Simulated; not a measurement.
# WC (Qusongite, P-6m2): pressure against volume, fitted and tested on a withheld row

System: WC (Qusongite, P-6m2), 1 C and 1 W in the cell. From the study “WC (Qusongite, P-6m2): zone-centre modes under pressure”.

Method: DFT PBEsol, scalar-relativistic, plane waves, PAW; PAW set soft_1. Settings shared by all rows: cutoff 420 eV. Spin-orbit coupling is left out, which can matter for the heavy elements here. The PAW files were made for PBE; the program adapts parts of them to the functional of the run, but their partial waves stay those of PBE, an approximation that was not tested in this session. Only the zone centre was solved, so an instability at another wavevector cannot show here.

Each row is one cell with its response, relaxed at fixed volume as far as symmetry leaves anything free; energies are extrapolated to zero smearing, and E0 is that at rest; shape and atoms are relaxed in each cell where symmetry leaves them free; all runs use 18×18×16 k points and Methfessel-Paxton smearing of 0.2 eV.

Results; the value marked ? is withheld:

| volume (Å³/atom) | pressure (GPa) |
| --- | --- |
| 9.26 | 53.45 |
| 9.4658 | ? |
| 9.6716 | 28.66 |
| 9.8774 | 18.09 |
| 10.083 | 8.57 |
| 10.186 | 4.17 |
| 10.289 | 0.00 |
| 10.495 | -7.72 |
| 10.7 | -14.67 |
| 10.906 | -20.92 |

Q: What pressure should the row at volume = 9.4658 Å³/atom hold? Fit a suitable law to the other rows.

**Law.** The bulk modulus is B = −dP/d ln V, and it changes with volume, so the pressure is fitted as a parabola in u = ln(V/10.186). In symbols, P = c0 + c1 u + c2 u², with pressure in GPa.

**Fit.** Least squares on 9 rows gives c0 = 4.1317, c1 = -428.258 and c2 = 925.604.

| volume (Å³/atom) | u | computed | fit | computed − fit |
| --- | --- | --- | --- | --- |
| 9.26 | -0.09531 | 53.45 | 53.357 | 0.093 |
| 9.6716 | -0.05182 | 28.66 | 28.810 | -0.150 |
| 9.8774 | -0.030765 | 18.09 | 18.183 | -0.093 |
| 10.083 | -0.010163 | 8.57 | 8.580 | -0.010 |
| 10.186 | 0 | 4.17 | 4.132 | 0.038 |
| 10.289 | 0.010061 | 0.00 | -0.083 | 0.083 |
| 10.495 | 0.029885 | -7.72 | -7.840 | 0.120 |
| 10.7 | 0.04923 | -14.67 | -14.708 | 0.038 |
| 10.906 | 0.068299 | -20.92 | -20.800 | -0.120 |

At V = 10.186, where u = 0, the slope gives B = −dP/d ln V = 428 GPa. The fit crosses zero pressure at u = 0.00986, V = 10.29 Å³/atom.

**Prediction.** At volume = 9.4658 Å³/atom, u = -0.073329, so the law predicts 40.512 GPa. The computed value is 40.40 GPa, 0.112 below the prediction (0.3 % of it). The row lies between fitted rows, so this is an interpolation. The miss is about equal to the rms residual of the fit, 0.093.

Wall times in the study that this comes from, which may hold more runs than are used here (PBEsol, WC, 2 atoms, cutoff 420 eV), all on 4 threads of Arm Neoverse V1, shared host:

| run | k-mesh | runs | wall time |
| --- | --- | --- | --- |
| cell relaxation | 18×18×14 | 1 | 16 s |
| cell relaxation | 18×18×16 | 10 | 9.8 to 17 s each |
| DFPT phonons | 18×18×16 | 10 | 23 to 27 s each |

[Hosts, paths, dates, database ids (printed as entryN), source tags and the programs' standing remarks are cut or masked in the printed files.]
